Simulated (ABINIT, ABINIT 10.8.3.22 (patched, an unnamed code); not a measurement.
# Li2HN (R3m): G0W0 with ABINIT, start to end

Wanted: ground state, empty states, screening and self-energy for Li2HN (R3m).

Main program and level: ABINIT 10.8.3.22 (patched build); PBEsol and many-body steps on it, plane waves.

## (1) The starting structure

It takes space group R3m (No. 160, trigonal). The conventional cell has a = 3.603 Å, b = 3.603 Å, c = 9.097 Å, α = 90.00°, β = 90.00°, γ = 120.00°. Nearest to Li lie 1 H at 1.76 Å and 3 N at 2.09 Å. Li has 4 N at 2.07 to 2.29 Å and 3 H at 2.08 Å nearest. Nearest to H lie 1 N at 1.03 Å and 4 Li at 1.76 to 2.08 Å. N has 1 H at 1.03 Å and 7 Li at 2.07 to 2.29 Å nearest. Farther neighbours and most contacts between anions are not listed.

The cell and positions are those that the Materials Project relaxed with its own functionals (PBE, PBE+U or r2SCAN), kept fixed.

## (2) Ground state

This step: ABINIT 10.8.3.22 (patched build); DFT, PBEsol, plane waves, norm-conserving pseudopotentials.

The ground-state density comes first.

The input, run.abi:

```
acell 3*1.0 Angstrom
rprim 
  1.801550854310 1.040125870694 3.032341226900
  -1.801550854310 1.040125870694 3.032341226900
  0.000000000000 -2.080251741389 3.032341226900
ntypat 3
znucl 3 1 7
natom 4
typat 1 1 2 3
xred 
  0.282210000000 0.282210000000 0.282210000000
  0.747246000000 0.747246000000 0.747246000000
  0.088517000000 0.088517000000 0.088517000000
  0.975026000000 0.975026000000 0.975026000000
pp_dirpath "pseudos"
pseudos "Li.upf, H.upf, N.upf"
ecut 36
ngkpt 8 8 8
nshiftk 1
shiftk 0 0 0
kptopt 1
chksymbreak 0
nband 12
occopt 1
tolvrs 1e-10
nstep 60
prtwf 0
optforces 0
optstress 0
indata_prefix "in"
outdata_prefix "out"
tmpdata_prefix "tmp"
```

Command:

```
> abinit run.abi > log
```

Numbers of over 12 decimals in the logs are rounded to 6 here.

The log of the run:

```text
.Version 10.8.3.22 of ABINIT. v10.8.2 released Aug 2026.

 Symmetries : space group R3 m (#160); Bravais hR (rhombohedral)
================================================================================
 Values of the parameters that define the memory need of the present run
     intxc =       0    ionmov =       0      iscf =       7    lmnmax =       4
     lnmax =       4     mgfft =      40  mpssoang =       2    mqgrid =    3001
     natom =       4  nloc_mem =       1    nspden =       1   nspinor =       1
    nsppol =       1      nsym =       6    n1xccc =    2501    ntypat =       3
    occopt =       1   xclevel =       2
-    mband =          12        mffmem =           1         mkmem =          65
       mpw =        2393          nfft =       64000          nkpt =          65
================================================================================
  Rough estimation (10% accuracy) of disk space for files :
================================================================================

--------------------------------------------------------------------------------
------------- Echo of variables that govern the present computation ------------
--------------------------------------------------------------------------------
 -outvars: echo values of preprocessed input variables --------
            acell      1.8897261259E+00  1.8897261259E+00  1.8897261259E+00 Bohr

      chksymbreak           0
             ecut      3.60000000E+01 Hartree
-          fftalg         112

              ixc     -116133
              kpt      0.00000000E+00  0.00000000E+00  0.00000000E+00
                       1.25000000E-01  0.00000000E+00  0.00000000E+00
                       2.50000000E-01  0.00000000E+00  0.00000000E+00
                       3.75000000E-01  0.00000000E+00  0.00000000E+00
                       5.00000000E-01  0.00000000E+00  0.00000000E+00
                       1.25000000E-01  1.25000000E-01  0.00000000E+00
                       2.50000000E-01  1.25000000E-01  0.00000000E+00
                       3.75000000E-01  1.25000000E-01  0.00000000E+00
                       5.00000000E-01  1.25000000E-01  0.00000000E+00
   [... 39 further rows ...]
                       5.00000000E-01  2.50000000E-01  2.50000000E-01
                      -3.75000000E-01  2.50000000E-01  2.50000000E-01
                       outvar_i_n : Printing only first  50 k-points.
         kptrlatt        8    0    0      0    8    0      0    0    8
          kptrlen      5.44710035E+01
P           mkmem          65
            natom           4
            nband          12
            ngfft          40      40      40
             nkpt          65
            nstep          60
             nsym           6
           ntypat           3
              occ      2.000000  2.000000  2.000000  2.000000  2.000000  2.000000
                       0.000000  0.000000  0.000000  0.000000  0.000000  0.000000
        optforces           0
        optstress           0
            prtwf           0
            rprim      1.8015508543E+00  1.0401258707E+00  3.0323412269E+00
[...]
spgroup         160

           tolvrs      1.00000000E-10

             xred      2.8221000000E-01  2.8221000000E-01  2.8221000000E-01
[...]
znucl        3.00000    1.00000    7.00000

================================================================================

 chkinp: Checking input parameters for consistency.

================================================================================
== DATASET  1 ==================================================================
-   mpi_nproc: 1, omp_nthreads: -1 (-1 if OMP is not activated)

--- !DatasetInfo
iteration_state: {dtset: 1, }
dimensions: {natom: 4, nkpt: 65, mband: 12, nsppol: 1, nspinor: 1, nspden: 1, mpw: 2393, }
cutoff_energies: {ecut:  36.0, pawecutdg:  -1.0, }
electrons: {nelect:   1.20000000E+01, charge:   0.00000000E+00, occopt:   1.00000000E+00, tsmear:   1.00000000E-02, }

 Real(R)+Recip(G) space primitive vectors, cartesian coordinates (Bohr,Bohr^-1):
 R(1)=  3.4044377  1.9655530  5.7302944  G(1)=  0.1468671  0.0847938  0.0581704
 R(2)= -3.4044377  1.9655530  5.7302944  G(2)= -0.1468671  0.0847938  0.0581704
 R(3)=  0.0000000 -3.9311061  5.7302944  G(3)=  0.0000000 -0.1695876  0.0581704
 Unit cell volume ucvol=  2.3006913E+02 bohr^3
 Angles (23,13,12)=  5.86694919E+01  5.86694919E+01  5.86694919E+01 degrees

 getcut: wavevector=  0.0000  0.0000  0.0000  ngfft=  40  40  40
         ecut(hartree)=     36.000   => boxcut(ratio)=   2.13203

--- Pseudopotential description ------------------------------------------------
- Li Generated using ONCVPSP code by D. R. Hamann
-  3.00000   3.00000  180301                  znucl, zion, pspdat
12 -116133 1 -1 1944                          pspcod,pspxc,lmax,lloc,mmax
     nproj     2     2
  pspatm : epsatm=    2.60875052
         --- l  ekb(1:nproj) -->
[...]
pspatm: atomic psp has been read  and splines computed

- H Generated using ONCVPSP code by D. R. Hamann
-  1.00000   1.00000  180301                  znucl, zion, pspdat
12 -116133 1 -1 1180                          pspcod,pspxc,lmax,lloc,mmax
     nproj     2     1
  pspatm : epsatm=    0.35585368
         --- l  ekb(1:nproj) -->
[...]
1   -0.494138
 pspatm: atomic psp has been read  and splines computed

- N Generated using ONCVPSP code by D. R. Hamann
-  7.00000   5.00000  180301                  znucl, zion, pspdat
12 -116133 1 -1 1058                          pspcod,pspxc,lmax,lloc,mmax
     nproj     2     2
  pspatm : epsatm=    5.26508482
         --- l  ekb(1:nproj) -->
[...]
pspatm: atomic psp has been read  and splines computed

   1.30061274E+02                                ecore*ucvol(ha*bohr**3)
--------------------------------------------------------------------------------

_setup2: Arith. and geom. avg. npw (full set) are    2373.357    2373.347

================================================================================

--- !BeginCycle
iteration_state: {dtset: 1, }
solver: {iscf: 7, nstep: 60, nline: 4, wfoptalg: 0, }
tolerances: {tolvrs: 1.00E-10, }

     iter   Etot(hartree)      deltaE(h)  residm     vres2
 ETOT  1  -25.102022312155    -2.510E+01 5.500E-02 8.992E+02
 ETOT  2  -25.078403084592     2.362E-02 2.980E-03 9.647E+02
 ETOT  3  -25.284138175187    -2.057E-01 4.647E-03 1.137E+01
 ETOT  4  -25.285714979865    -1.577E-03 9.943E-04 9.226E-01
 ETOT  5  -25.285761726558    -4.675E-05 6.713E-04 8.695E-02
 ETOT  6  -25.285776781121    -1.505E-05 6.714E-04 4.955E-03
 ETOT  7  -25.285777146384    -3.653E-07 1.797E-04 6.186E-05
 ETOT  8  -25.285777150023    -3.639E-09 3.333E-04 5.290E-06
 ETOT  9  -25.285777150800    -7.770E-10 6.643E-05 3.814E-07
 ETOT 10  -25.285777150877    -7.696E-11 1.210E-04 1.396E-08
 ETOT 11  -25.285777150880    -2.817E-12 2.156E-05 4.983E-11

 At SCF step   11       vres2   =  4.98E-11 < tolvrs=  1.00E-10 =>converged.

--- !ResultsGS
iteration_state: {dtset: 1, }
comment   : Summary of ground state results
lattice_vectors:
- [  3.4044377,   1.9655530,   5.7302944, ]
- [ -3.4044377,   1.9655530,   5.7302944, ]
- [  0.0000000,  -3.9311061,   5.7302944, ]
lattice_lengths: [   6.94909,    6.94909,    6.94909, ]
lattice_angles: [ 58.669,  58.669,  58.669, ] # degrees, (23, 13, 12)
lattice_volume:   2.3006913E+02
convergence: {deltae: -2.817E-12, res2:  4.983E-11, residm:  2.156E-05, diffor:  0.000E+00, }
etotal    :  -2.52857772E+01
entropy   :   0.00000000E+00
fermie    :   4.93996043E-02
cartesian_stress_tensor: null
pressure_GPa: null
xred      :
- [  2.8221E-01,   2.8221E-01,   2.8221E-01, Li]
- [  7.4725E-01,   7.4725E-01,   7.4725E-01, Li]
- [  8.8517E-02,   8.8517E-02,   8.8517E-02,  H]
- [  9.7503E-01,   9.7503E-01,   9.7503E-01,  N]
cartesian_forces: null
force_length_stats: {min: null, max: null, mean: null, }

 Integrated electronic density in atomic spheres:
 ------------------------------------------------
 Atom  Sphere_radius  Integrated_density
[...]
4        2.00000          5.19233334
================================================================================

 ----iterations are completed or convergence reached----

 Mean square residual over all n,k,spin=   62.608E-09; max=  21.556E-06
 reduced coordinates (array xred) for    4 atoms
       0.282210000000      0.282210000000      0.282210000000
       0.747246000000      0.747246000000      0.747246000000
       0.088517000000      0.088517000000      0.088517000000
       0.975026000000      0.975026000000      0.975026000000
 rms dE/dt=  0.0000E+00; max dE/dt=  0.0000E+00; dE/dt below (all hartree)
    1       0.000000000000      0.000000000000      0.000000000000
    2       0.000000000000      0.000000000000      0.000000000000
    3       0.000000000000      0.000000000000      0.000000000000
    4       0.000000000000      0.000000000000      0.000000000000

 cartesian coordinates (angstrom) at end:
    1      0.000000    -2.8e-13     2.567271
    2     -0.000000    -7.5e-13     6.797715
    3      0.000000    -9e-14     0.805241
    4     -0.000000    -9.7e-13     8.869835
 length scales=  1.889726125908  1.889726125908  1.889726125908 bohr
              =  1.000000000000  1.000000000000  1.000000000000 angstroms
 prteigrs : about to open file out_EIG
 Fermi (or HOMO) energy (hartree) =   0.04940   Average Vxc (hartree)=  -0.33465
 Eigenvalues (hartree) for nkpt=  65  k points:
 kpt#   1, nband= 12, wtk=  0.00195, kpt=  0.0000  0.0000  0.0000 (reduced coord)
  -1.57185   -1.55320   -0.46942   -0.07302    0.04940    0.04940    0.13791    0.29872
   0.35912    0.35912    0.52063    0.58293
 prteigrs : prtvol=0 or 1, do not print more k-points.

--- !EnergyTerms
iteration_state     : {dtset: 1, }
comment             : Components of total free energy in Hartree
kinetic             :  1.80415172424608E+01
hartree             :  6.12271221191463E+00
xc                  : -6.69942451106868E+00
Ewald energy        : -1.37921341827783E+01
psp_core            :  5.65313891782687E-01
local_psp           : -1.93961025972039E+01
non_local_psp       : -1.01276592059870E+01
total_energy        : -2.52857771508797E+01
total_energy_eV     : -6.88061048582389E+02
band_energy         : -7.38486089977383E+00

== END DATASET(S) ==============================================================
================================================================================

 -outvars: echo values of variables after computation  --------
           etotal     -2.5285777151E+01
            nband          12
             nkpt          65
          spgroup         160
 [... the other variables as echoed above ...]

 Calculation completed.
```

Wall time 74 s (1 MPI rank of Arm Neoverse V1, shared host); peak memory 0.1 GiB.

This step gave:

* total energy: -688.0610 eV
* gap: 2.408 eV
* k of the valence top: 0, 0, 0
* k of the conduction bottom: 0, 0, 0
* least direct gap: 2.408 eV

The gap is direct, at Γ.

(Continued in part 2 of 3.)

[Paths, hosts, dates, memory and timing lines, banners, echoed tables and standing remarks are left out of the program output.]

[Logs are printed without paths, hosts, clocks, repeated set-up lines and the standing remarks that a program may print on its own settings, such as how far it seeks lower states.]

[Runs of the session that timed out or met a known fault of the program may be left out.]

[Hosts, paths, dates, database ids (printed as entryN), source tags and the programs' standing remarks are cut or masked in the printed files.]

[G0W0 gaps are taken among the corrected bands and points alone; a level outside them can change the order at an edge.]

[Where the unnamed code stands beside ABINIT at settings called matched, ABINIT's density can come from a denser mesh and the files from another edition; pairs whose starting gaps differed by over 0.03 eV were left out, so agreement reads better than it is.]
